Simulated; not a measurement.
# Bands by layer and vacuum level of trilayer ZrSeS, part 3 of 3

Aim: the bands that angle-resolved photoemission would see on trilayer ZrSeS, and the vacuum level.

DFT, LDA, plane-wave PAW, default files, scalar-relativistic (the session's first sound run).

So far, gap on the k-mesh (eV): step 2 (the crystal that the slab is cut from) 0.587.

### Step 5. With r²SCAN

This step: DFT, r2SCAN, plane-wave PAW, default files, scalar-relativistic.

The run is repeated with r²SCAN on the same cell, to see how much the levels hang on the functional.

input.yaml

```yaml
crystal:
  lattice:
    - [3.750023834, 0.0, 0.0]
    - [-1.875011917, 3.247615905, 0.0]
    - [0.0, 0.0, 30.4669296822]
  atoms:
    - { symbol: S, position: [0.3333333333, 0.6666666667, 0.7277272597] }
    - { symbol: Zr, position: [0.0, 0.0, 0.6842556384] }
    - { symbol: Se, position: [0.6666666667, 0.3333333333, 0.632606024] }
    - { symbol: S, position: [0.3333333333, 0.6666666667, 0.5475591502] }
    - { symbol: Zr, position: [0.0, 0.0, 0.5039188504] }
    - { symbol: Se, position: [0.6666666667, 0.3333333333, 0.452400638] }
    - { symbol: S, position: [0.3333333333, 0.6666666667, 0.3673105285] }
    - { symbol: Zr, position: [0.0, 0.0, 0.3236099035] }
    - { symbol: Se, position: [0.6666666667, 0.3333333333, 0.2721319253] }
kpoints:
  mp_grid: { grid: [12, 12, 1] }
scf:
  occupations: { method: fermi_dirac, width: 0.02 }
  n_extra_bands: 12
hamiltonian:
  xc: r2scan
  pseudopotentials: { kind: paw }
output:
  forces: true
  write_potential: true
  volumetric_format: []
  eigenstates:
    kpoints:
      - [0.33333333, 0.33333333, 0.0]
      - [0.31666667, 0.31666667, 0.0]
      - [0.3, 0.3, 0.0]
      - [0.28333333, 0.28333333, 0.0]
      - [0.26666667, 0.26666667, 0.0]
      - [0.25, 0.25, 0.0]
      # [... 40 more points ...]
      - [0.36666667, 0.26666667, 0.0]
      - [0.35, 0.3, 0.0]
    e_range: [-8.0, 6.0]
    unfold:
      supercell_matrix: [[1, 0, 0], [0, 1, 0], [0, 0, 1]]
      layers:
        axis: 3
        edges: [0.140842, 0.341759, 0.430633, 0.569226, 0.658431, 0.859016]
efield:
  axis: 3
  dipole_correction: true
```

Started as:

```sh
> dft run input.yaml --threads 4 --pin off --max-ram 8192MiB --backend cpu --events-out ev --progress --plain --runs-dir out
```

Run time: 74 s. Hardware: 4 threads of Arm Neoverse V2, shared host; peak memory 1.9 GiB; 4.9 min of CPU time.

Numbers from this step:

```yaml
free_energy: -31751.7023 eV
fermi_energy: 2.629 eV
gap_on_the_k_mesh: 0.9640 eV
ionisation_potential_upper_face: 5.905 eV
upper_vacuum_level_less_the_lowest_empty_level_kohn_sham_affinity: 4.941 eV
ionisation_potential_lower_face: 6.204 eV
```

A(k,E), total over k along the path and E. Zero: valence-band maximum.

Ten even steps from '_' (0.1 eV⁻¹) to '@' (8.1 eV⁻¹), each cell a mean:
```
....::----==========--..__..::======--..____________........
________..........______________....________....____________
==========++====--....________..::--==++****######****++====
******++==--::::--======----======++**++++==------==++******
++++++====++****==--::::::::::==++--....____________..::==++
..::::----====++**%%@@##**##%%**==--::....________::==--::..
__________________..::==++==::::::--==============--..______
______________________......______________......____________
________________..::::==**==::::....________________________
__________..::----==##%%##%%##++==--::::....________________
____..::====----++****--::::++********++========--::....____
--==++==--::==++====::......::==--::--==++++++++++++++++==--
@@%%********====--..__......__..----::::--====--==++****%%@@
==++++++++====--..................--========++******##**++==
--==++********########%%%%%%####################**++++++==--
%%**++++++****++++++++++++++++++++++++++----------======**%%
####******====----::::::::::::::------====--......::--++**##
____......____......::::..::::..........::============::..__
____________________________________________......__________
____________________________________________________________
____________________________________________________________
____________________________________________________________
```
Columns: k along the path (Å⁻¹) from 0 to 2.64; rows upwards: E (eV) from -7.21 to 4.59.

Peaks of A(k,E) at the labelled points: for each region the eleven nearest the zero at most, each over 6 % of that point's highest, and the highest may be left out; weight and spread sum the levels within three half widths or 0.3 eV, so near peaks share levels. Peaks of the spectral function, the first 40 of 93 rows:

| point | weight on | E (eV) | A (1/eV) | weight near the peak | rms spread of levels (eV) |
| --- | --- | --- | --- | --- | --- |
| K | total | -4.07 | 10.28 | 7 | 0.146 |
| K | total | -3.47 | 5.561 | 4 | 0.18 |
| K | total | -2.03 | 10.12 | 8 | 0.218 |
| K | total | 2.07 | 5.721 | 3 | 0.075 |
| K | total | 2.87 | 6.738 | 5 | 0.169 |
| K | top | -4.01 | 2.91 | 1.685 | 0.108 |
| K | top | -2.59 | 1.677 | 1.288 | 0.188 |
| K | top | -2.19 | 1.75 | 1.746 | 0.244 |
| K | top | 1.99 | 1.843 | 0.853 | 0.039 |
| K | top | 2.65 | 1.965 | 1.095 | 0.129 |
| K | top | 2.93 | 1.425 | 1.672 | 0.251 |
| K | top | 3.09 | 1.426 | 0.991 | 0.181 |
| K | middle | -4.11 | 3.304 | 2.188 | 0.14 |
| K | middle | -3.49 | 1.437 | 0.894 | 0.178 |
| K | middle | -2.45 | 1.593 | 1.294 | 0.2 |
| K | middle | -1.99 | 2.551 | 1.85 | 0.185 |
| K | middle | 2.07 | 2.013 | 0.976 | 0.056 |
| K | middle | 2.75 | 2.327 | 1.432 | 0.121 |
| K | middle | 3.31 | 1.238 | 1.011 | 0.195 |
| K | bottom | -3.79 | 1.064 | 1.491 | 0.263 |
| K | bottom | -3.43 | 2.132 | 1.259 | 0.164 |
| K | bottom | -2.03 | 2.922 | 2.015 | 0.195 |
| K | bottom | 2.15 | 1.563 | 0.713 | 0.04 |
| K | bottom | 2.89 | 2.212 | 1.571 | 0.181 |
| Γ | total | -4.93 | 2.443 | 1 | 0 |
| Γ | total | -4.37 | 2.683 | 1 | 0 |
| Γ | total | -3.37 | 11.59 | 7 | 0.12 |
| Γ | total | -1.87 | 2.494 | 1 | 0 |
| Γ | total | -0.93 | 3.077 | 1 | 0 |
| Γ | total | -0.27 | 8.924 | 7 | 0.157 |
| Γ | total | 1.41 | 11.15 | 6 | 0.064 |
| Γ | total | 2.57 | 5.013 | 3 | 0.099 |
| Γ | top | -4.93 | 0.469 | 0.174 | 0 |
| Γ | top | -4.37 | 0.881 | 0.346 | 0 |
| Γ | top | -3.43 | 3.684 | 1.97 | 0.09 |
| Γ | top | -1.87 | 0.445 | 0.171 | 0 |
| Γ | top | -0.93 | 0.699 | 0.253 | 0 |
| Γ | top | -0.33 | 1.41 | 0.928 | 0.147 |
| Γ | top | 1.33 | 3.643 | 1.721 | 0.021 |
| Γ | top | 2.45 | 1.29 | 0.664 | 0.068 |

From the valence-band maximum. The planar mean, electrostatic potential by z:

z (Å), planar mean, electrostatic potential (eV) and a bar from the least value:
```
        0        6.1 ##############################
        1        6.2 ##############################
        2        6.2 ##############################
        3        6.2 ##############################
        4        6.2 ##############################
        5        6.2 ##############################
        6        6.2 ##############################
        7        5.3 #############################
        8       -1.3 ##################
        9       -4.9 ############
       10      -12.5 
       11       -6.1 ##########
       12        2.6 ########################
       13        1.7 #######################
       14       -3.0 ###############
       15      -10.3 ####
       16       -8.0 #######
       17       -3.3 ###############
       18        4.4 ###########################
       19       -1.6 ##################
       20       -5.1 ############
       21      -12.6 
       22       -6.1 ##########
       23        3.0 #########################
       24        5.8 #############################
       25        5.9 ##############################
       26        5.9 ##############################
       27        5.9 ##############################
       28        5.9 ##############################
       29        5.9 ##############################
       30        6.0 ##############################
```

Levels are drawn here with a half width of 0.15 eV, so heights of A(k,E) don't compare between steps with other widths.

Side by side:

| quantity | this run | base run | difference |
| --- | --- | --- | --- |
| ionisation potential, upper face (eV) | 5.905 | 5.8841 | 0.0209 |
| upper vacuum level less the lowest empty level (Kohn–Sham affinity) (eV) | 4.9411 | 5.2439 | -0.303 |
| gap on the k-mesh (eV) | 0.96395 | 0.64015 | 0.324 |

One result that differs is the gap on the k-mesh, 0.964 eV against 0.640 eV.

### Step 6. Maps in the surface zone

This step: DFT, LDA, plane-wave PAW, default files, scalar-relativistic.

Analysers record intensity over the zone at fixed energy, so the same weights are taken on a square grid of wave vectors.

input.yaml, the sections that differ from step 5:

```yaml
hamiltonian:
  xc: lda
  pseudopotentials: { kind: paw }
output:
  forces: true
  write_potential: true
  volumetric_format: []
  eigenstates:
    kpoints:
      - [0.2837982, -0.2621481, 0.0]
      - [0.3554184, -0.2979581, 0.0]
      - [0.4270386, -0.3337682, 0.0]
      - [0.4986587, -0.3695783, 0.0]
      - [-0.4297211, -0.4053884, 0.0]
      - [-0.3581009, -0.4411985, 0.0]
      # [... 113 more points ...]
      - [-0.0716202, 0.0358101, 0.0]
      - [0.0, 0.0, 0.0]
    e_range: [-3.0, 1.5]
    unfold:
      supercell_matrix: [[1, 0, 0], [0, 1, 0], [0, 0, 1]]
      layers:
        axis: 3
        edges: [0.140842, 0.341759, 0.430633, 0.569226, 0.658431, 0.859016]
# crystal, kpoints, scf, efield: as in step 5
```

Run time: 90 s. Hardware: 4 threads; peak memory 1.8 GiB; 6 min of CPU time.

This step gave:

| Item | Value |
| --- | --- |
| free energy | -31003.6304 eV |
| Fermi energy | 2.457 eV |
| gap on the k-mesh | 0.6402 eV |
| ionisation potential, upper face | 5.884 eV |
| upper vacuum level less the lowest empty level (Kohn–Sham affinity) | 5.244 eV |
| ionisation potential, lower face | 6.075 eV |

A(k, E = -0.30 eV), top over kx and ky. Zero: valence-band maximum; centre [0, 0, 0]; axes [1, 0, 0], [0, 1, 0].

Ten even steps from '_' (0.05 eV⁻¹) to '@' (1.23 eV⁻¹):
```
..______________________________________..
..______________________________________..
..______________________________________..
..______________________________________..
..______________________________________..
..__________________..__________________..
__________________..::..__________________
____________....::------::....____________
____________..::--::--::--::..____________
____________..----==##==----..____________
____________..--::##@@##::--..____________
____________..----==##==----..____________
____________..::--::--::--::..____________
____________....::------::....____________
__________________..::..__________________
..__________________..__________________..
..______________________________________..
..______________________________________..
..______________________________________..
..______________________________________..
..______________________________________..
```
Columns: kx (Å⁻¹) from -1.2 to 1.2; rows upwards: ky (Å⁻¹) from -1.2 to 1.2.

A(k, E = -0.80 eV), top over kx and ky. Zero: valence-band maximum; centre [0, 0, 0]; axes [1, 0, 0], [0, 1, 0].

Ten even steps from '_' (0.08 eV⁻¹) to '@' (1.14 eV⁻¹):
```
++::::__________..::::::..__________::::++
++==..____________..::..____________..==++
++**..____________..::..____________..**++
++==..____________..::..____________..==++
++::::__________..::::::..__________::::++
--::::....____..----------..____....::::--
::::::::::::::++##++++++##++::::::::::::::
____....::::--++==++##++==++--::::....____
________::::++****%%%%%%****++::::________
________..==++++%%@@**@@%%++++==..________
________..++++==@@**--**@@==++++..________
________..==++++%%@@**@@%%++++==..________
________::::++****%%%%%%****++::::________
____....::::--++==++##++==++--::::....____
::::::::::::::++##++++++##++::::::::::::::
--::::....____..----------..____....::::--
++::::__________..::::::..__________::::++
++==..____________..::..____________..==++
++**..____________..::..____________..**++
++==..____________..::..____________..==++
++::::__________..::::::..__________::::++
```
Columns: kx (Å⁻¹) from -1.2 to 1.2; rows upwards: ky (Å⁻¹) from -1.2 to 1.2.

Levels are drawn here with a half width of 0.2 eV, so heights of A(k,E) don't compare between steps with other widths.

In the map at -0.30 eV the intensity peaks 0.00 Å⁻¹ from the map's centre (the map runs past the first zone), and 9 % of the points pass 30 % of that peak; the grid step of 0.12 Å⁻¹ is coarse against sharp contours.

### Step 7. Another try

In this try the input is made faulty on purpose, to show what that does.

This step: DFT, LDA, plane-wave PAW, default files, scalar-relativistic; changed: crystal.atoms[0].spin = 2.0, scf.max_iter = 60.

input.yaml

```yaml
crystal:
  lattice:
    - [3.750023834, 0.0, 0.0]
    - [-1.875011917, 3.247615905, 0.0]
    - [0.0, 0.0, 30.4669296822]
  atoms:
    - { symbol: S, position: [0.3333333333, 0.6666666667, 0.7277272597], spin: 2.0 }
    - { symbol: Zr, position: [0.0, 0.0, 0.6842556384] }
    - { symbol: Se, position: [0.6666666667, 0.3333333333, 0.632606024] }
    - { symbol: S, position: [0.3333333333, 0.6666666667, 0.5475591502] }
    - { symbol: Zr, position: [0.0, 0.0, 0.5039188504] }
    - { symbol: Se, position: [0.6666666667, 0.3333333333, 0.452400638] }
    - { symbol: S, position: [0.3333333333, 0.6666666667, 0.3673105285] }
    - { symbol: Zr, position: [0.0, 0.0, 0.3236099035] }
    - { symbol: Se, position: [0.6666666667, 0.3333333333, 0.2721319253] }
kpoints:
  mp_grid: { grid: [12, 12, 1] }
scf:
  occupations: { method: fermi_dirac, width: 0.02 }
  n_extra_bands: 12
  max_iter: 60
hamiltonian:
  xc: lda
  pseudopotentials: { kind: paw }
output:
  forces: true
  write_potential: true
  volumetric_format: []
  dos:
    projected: true
    de: 0.05
    e_range: [-30, 12]
    method: { smearing: { sigma: 0.12, scheme: gaussian } }
efield:
  axis: 3
  dipole_correction: true
```

Elapsed: 0.02 s, on 4 threads; peak memory 0.031 GiB.

The run ended with an error.

The program's message: “Error: inconsistent input (magnetization.spin_polarized): false but per-atom `spin:`, `per_species`, `initial_magnetization`, `magnetic_field`, or `spin_locking` is set”

The change that led to it: crystal.atoms[0].spin = 2.0.

### Step 8. What came out

| Quantity | Value |
| --- | --- |
| ionisation potential | 5.88 eV (upper face; lower face 6.08 eV) |
| electron affinity (Kohn–Sham) | 5.24 eV (slab's lowest empty level against the upper vacuum) |
| Zr 4d centre of the filled part above −10 eV, from the plotted curve, middle | -2.86 eV |

**Reading.** The valence top of trilayer ZrSeS lies 5.88 eV (upper face; lower face 6.08 eV) below the vacuum and the lowest empty level 5.24 eV below the vacuum of the upper face. The gap on the path is indirect, from a point between K and Γ to M. At 21.2 eV the valence spectrum has its highest listed peaks within 10.4 eV at 1.5 eV (Se 4p), 2.3 eV (mixed, Se 4p leading) and 3.0 eV (mixed, Zr 4d leading). At 1486.7 eV the valence spectrum has its highest listed peaks within 13 eV at 1.5 eV (Se 4p), 2.2 eV (Se 4p), 3.0 eV (mixed, Se 4p leading), 3.7 eV (mixed, Se 4p leading) and 12.0 eV (mixed, S 3s leading), and the deeper Zr 4p line at 27.3 eV is higher still (without the spin–orbit splitting that a measurement shows). The shell named is the one with most of the intensity, cross sections included, not always the one with most states there. In the main run, from 1486.7 eV towards hard X-rays the Se 4s share grows by 16 points, as its cross section falls more slowly with photon energy than those of the shells it gains on. With r²SCAN, the ionisation potential moves from 5.88 to 5.91 eV. The structure comes from a computed Materials Project entry, not from a measurement. The in-plane lattice is the parent's, not this functional's own, and band edges are sensitive to such strain. The affinity uses the Kohn–Sham gap, which is too small, so the true affinity is lower and the true ionisation potential usually higher.

[Logs are printed without paths, hosts, clocks, repeated set-up lines and the standing remarks that a program may print on its own settings, such as how far it seeks lower states.]

[Hosts, paths, dates, database ids (printed as entryN), source tags and the programs' standing remarks are cut or masked in the printed files.]

[Maps of the electrostatic potential energy from the program leave out the sawtooth potential of an applied field or a dipole correction, so their vacuum need not be flat; work functions include it.]
